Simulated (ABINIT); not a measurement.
# TlBr (Pm-3m): G0W0 in ABINIT against the bands in the self-energy, part 2 of 2

Wanted: the cheapest bands in the self-energy that holds the gap of TlBr (Pm-3m).

ABINIT 10.8.3; PBE and many-body steps on it, plane waves. Known limits of the many-body steps: not at the basis limit; exchange with frozen shells missing; no spin-orbit coupling; coarse k mesh.

So far. Step 2 (Screening, 4×4×4 mesh, 575 bands, screening to 326.5 eV): Local fields lower ε∞ by 15 %. On a Γ-centred mesh this coarse the value itself is usually too large, while a short band sum pulls it down.

### 6. 153 bands

Level of this step: G0W0 on PBE, plane waves, norm-conserving pseudopotentials (ABINIT).

The self-energy is evaluated for the states that the input lists, and the levels follow from it, in one-shot runs by the linearised quasiparticle equation.

run.abi

```
acell 3*1.0 Angstrom
rprim 
  3.980000000000 0.000000000000 0.000000000000
  0.000000000000 3.980000000000 0.000000000000
  0.000000000000 0.000000000000 3.980000000000
ntypat 2
znucl 81 35
natom 2
typat 1 2
xred 
  0.000000000000 0.000000000000 0.000000000000
  0.500000000000 0.500000000000 0.500000000000
pp_dirpath "pseudos"
pseudos "Tl.upf, Br.upf"
ecut 27
ngkpt 4 4 4
nshiftk 1
shiftk 0 0 0
kptopt 1
chksymbreak 0
istwfk *1
occopt 1
irdwfk 1
optdriver 4
nband 153
gwcalctyp 0
ecutsigx 27
symsigma 1
nkptgw 2
kptgw 
  0.5000000000 0.0000000000 0.0000000000
  0.0000000000 0.0000000000 0.0000000000
bdgw 
  8 13
  8 12
ecuteps 12
irdscr 1
ppmodel 1
indata_prefix "in"
outdata_prefix "out"
tmpdata_prefix "tmp"
```

On the command line:

```sh
$ OMP_NUM_THREADS=1 mpirun -n 4 abinit run.abi > log
```

The log of the run:

```text
.Version 10.8.3 of ABINIT. v10.8.2 released Aug 2026.

 Symmetries : space group Pm -3 m (#221); Bravais cP (primitive cubic)
[... echo of the input left out ...]
== DATASET  1 ==================================================================
-   mpi_nproc: 4, omp_nthreads: 1 (-1 if OMP is not activated)

--- !DatasetInfo
iteration_state: {dtset: 1, }
dimensions: {natom: 2, nkpt: 10, mband: 153, nsppol: 1, nspinor: 1, nspden: 1, mpw: 2897, }
cutoff_energies: {ecut:  27.0, pawecutdg:  -1.0, }
[...]
Band     E0 <VxcDFT>   SigX SigC(E0)      Z dSigC/dE  Sig(E)    E-E0       E
[...]
11   9.211  -8.096  -3.650  -4.020   0.819  -0.222  -7.747   0.349   9.559
       12   9.211  -8.096  -3.650  -4.020   0.819  -0.222  -7.747   0.349   9.559

== END DATASET(S) ==============================================================
================================================================================

 -outvars: echo values of variables after computation  --------
           etotal      0.0000000000E+00
            nband         153
             nkpt          10
          spgroup         221
 [... the other variables as echoed above ...]

 Calculation completed.
```

It took 2.9 min on 4 MPI ranks of AMD EPYC 7R13 (Zen 3), shared host; peak memory 2.9 GiB; 11 min of CPU time.

This step gave:

- G0W0 gap on the points computed: 2.864 eV
- starting gap on the mesh: 1.863 eV
- k of the valence top: 0.5, 0, 0
- k of the conduction bottom: 0.5, 0, 0
- least direct G0W0 gap on the computed points: 2.864 eV

The gap on the mesh goes from 1.86 eV to 2.86 eV, a correction of +1.00 eV.

### 7. 341 bands

Changes to run.abi since step 6:

```diff
@@ -24,3 +24,3 @@
 optdriver 4
-nband 153
+nband 341
 gwcalctyp 0
```

The log of the run:

```text
.Version 10.8.3 of ABINIT. v10.8.2 released Aug 2026.

 Symmetries : space group Pm -3 m (#221); Bravais cP (primitive cubic)
[... echo of the input left out ...]
== DATASET  1 ==================================================================
-   mpi_nproc: 4, omp_nthreads: 1 (-1 if OMP is not activated)

--- !DatasetInfo
iteration_state: {dtset: 1, }
dimensions: {natom: 2, nkpt: 10, mband: 341, nsppol: 1, nspinor: 1, nspden: 1, mpw: 2897, }
cutoff_energies: {ecut:  27.0, pawecutdg:  -1.0, }
[...]
Band     E0 <VxcDFT>   SigX SigC(E0)      Z dSigC/dE  Sig(E)    E-E0       E
[...]
11   9.211  -8.096  -3.650  -4.104   0.818  -0.222  -7.816   0.280   9.490
       12   9.211  -8.096  -3.650  -4.104   0.818  -0.222  -7.816   0.280   9.490

== END DATASET(S) ==============================================================
================================================================================

 -outvars: echo values of variables after computation  --------
           etotal      0.0000000000E+00
            nband         341
             nkpt          10
          spgroup         221
 [... the other variables as echoed above ...]

 Calculation completed.
```

Elapsed: 6.2 min, on 4 MPI ranks; peak memory 3.8 GiB; 25 min of CPU time.

This step gave:

| Property | Result |
| --- | --- |
| G0W0 gap on the points computed | 2.928 eV |
| starting gap on the mesh | 1.863 eV |
| k of the valence top | 0.5, 0, 0 |
| k of the conduction bottom | 0.5, 0, 0 |
| least direct G0W0 gap on the computed points | 2.928 eV |

Against the run before, the gap moves by +0.064 eV.

### 8. 575 bands

Changes to run.abi since step 7:

```diff
@@ -24,3 +24,3 @@
 optdriver 4
-nband 341
+nband 575
 gwcalctyp 0
```

The log of the run:

```text
.Version 10.8.3 of ABINIT. v10.8.2 released Aug 2026.

 Symmetries : space group Pm -3 m (#221); Bravais cP (primitive cubic)
[... echo of the input left out ...]
== DATASET  1 ==================================================================
-   mpi_nproc: 4, omp_nthreads: 1 (-1 if OMP is not activated)

--- !DatasetInfo
iteration_state: {dtset: 1, }
dimensions: {natom: 2, nkpt: 10, mband: 575, nsppol: 1, nspinor: 1, nspden: 1, mpw: 2897, }
cutoff_energies: {ecut:  27.0, pawecutdg:  -1.0, }
[...]
Band     E0 <VxcDFT>   SigX SigC(E0)      Z dSigC/dE  Sig(E)    E-E0       E
[...]
11   9.211  -8.096  -3.650  -4.126   0.818  -0.222  -7.834   0.262   9.472
       12   9.211  -8.096  -3.650  -4.126   0.818  -0.222  -7.834   0.262   9.472

== END DATASET(S) ==============================================================
================================================================================

 -outvars: echo values of variables after computation  --------
           etotal      0.0000000000E+00
            nband         575
             nkpt          10
          spgroup         221
 [... the other variables as echoed above ...]

 Calculation completed.
```

Wall time 10 min (4 MPI ranks); peak memory 4.8 GiB.

Numbers from this step:

```yaml
g0w0_gap_on_the_points_computed: 2.945 eV
starting_gap_on_the_mesh: 1.863 eV
k_of_the_valence_top: 0.5, 0, 0
k_of_the_conduction_bottom: 0.5, 0, 0
least_direct_g0w0_gap_on_the_computed_points: 2.945 eV
```

Against the run before, the gap moves by +0.017 eV.

### 9. The runs together

Times are wall times on 4 MPI ranks of AMD EPYC 7R13 (Zen 3), shared host, good to a factor of about two. A run's time includes the screening step that it read.

```
      run   mesh  bands  screening cutoff (eV)  DFT gap (eV)  gap on the mesh (eV)  direct (eV)  ε∞ used     time
 18 bands  4×4×4     18                  326.5         1.863                 2.260        2.260     6.53  7.3 min
 27 bands  4×4×4     27                  326.5         1.863                 2.404        2.404     6.53  7.4 min
 60 bands  4×4×4     60                  326.5         1.863                 2.674        2.674     6.53    8 min
153 bands  4×4×4    153                  326.5         1.863                 2.864        2.864     6.53  9.7 min
341 bands  4×4×4    341                  326.5         1.863                 2.928        2.928     6.53   13 min
575 bands  4×4×4    575                  326.5         1.863                 2.945        2.945     6.53   17 min
```

### 10. What came out

```
18 bands     : 2.260 eV
27 bands     : 2.404 eV
60 bands     : 2.674 eV
153 bands    : 2.864 eV
341 bands    : 2.928 eV
575 bands    : 2.945 eV
known limits : not at the basis limit; exchange with frozen shells missing; no spin-orbit coupling; coarse k mesh
```

In words: The setting moved: bands in the self-energy. From 18 bands to 575 bands the gap moves by +0.69 eV, for 2.4 times the time. The last step still moves it by +0.017 eV. Bands and screening cutoff are coupled, so a series along one setting does not show full convergence. Bands and cutoff are finite, so the gap is not at the basis limit. The miss can reach some tenths of an eV and take either sign; the mesh is an error of its own. In the G0W0 runs levels were corrected at 2 k points alone, so a gap called «on the mesh» is the least over those, and an edge elsewhere would be missed. The 4×4×4 mesh is coarse for this cell, which bears on the long-range parts of exchange and screening. Where an edge is built on 6p states of lead, bismuth or thallium, scalar-relativistic gaps usually stand too wide, by a few tenths to over one eV. The norm-conserving file of at least one element keeps a d shell over frozen s and p shells of the same row. Exchange with those shells is missing from the self-energy, an error of 0.3 to 0.9 eV in cases checked, whose sign depends on which edge lies on those atoms. The many-body steps are scalar-relativistic: spin-orbit coupling is not in them.

[Paths, hosts, dates, memory and timing lines, banners, echoed tables and standing remarks are left out of the program output.]

[Logs are printed without paths, hosts, clocks, repeated set-up lines and the standing remarks that a program may print on its own settings, such as how far it seeks lower states.]

[Runs of the session that timed out or met a known fault of the program may be left out.]

[Hosts, paths, dates, database ids (printed as entryN), source tags and the programs' standing remarks are cut or masked in the printed files.]

[G0W0 gaps are taken among the corrected bands and points alone; a level outside them can change the order at an edge.]

[Where the unnamed code stands beside ABINIT at settings called matched, ABINIT's density can come from a denser mesh and the files from another edition; pairs whose starting gaps differed by over 0.03 eV were left out, so agreement reads better than it is.]
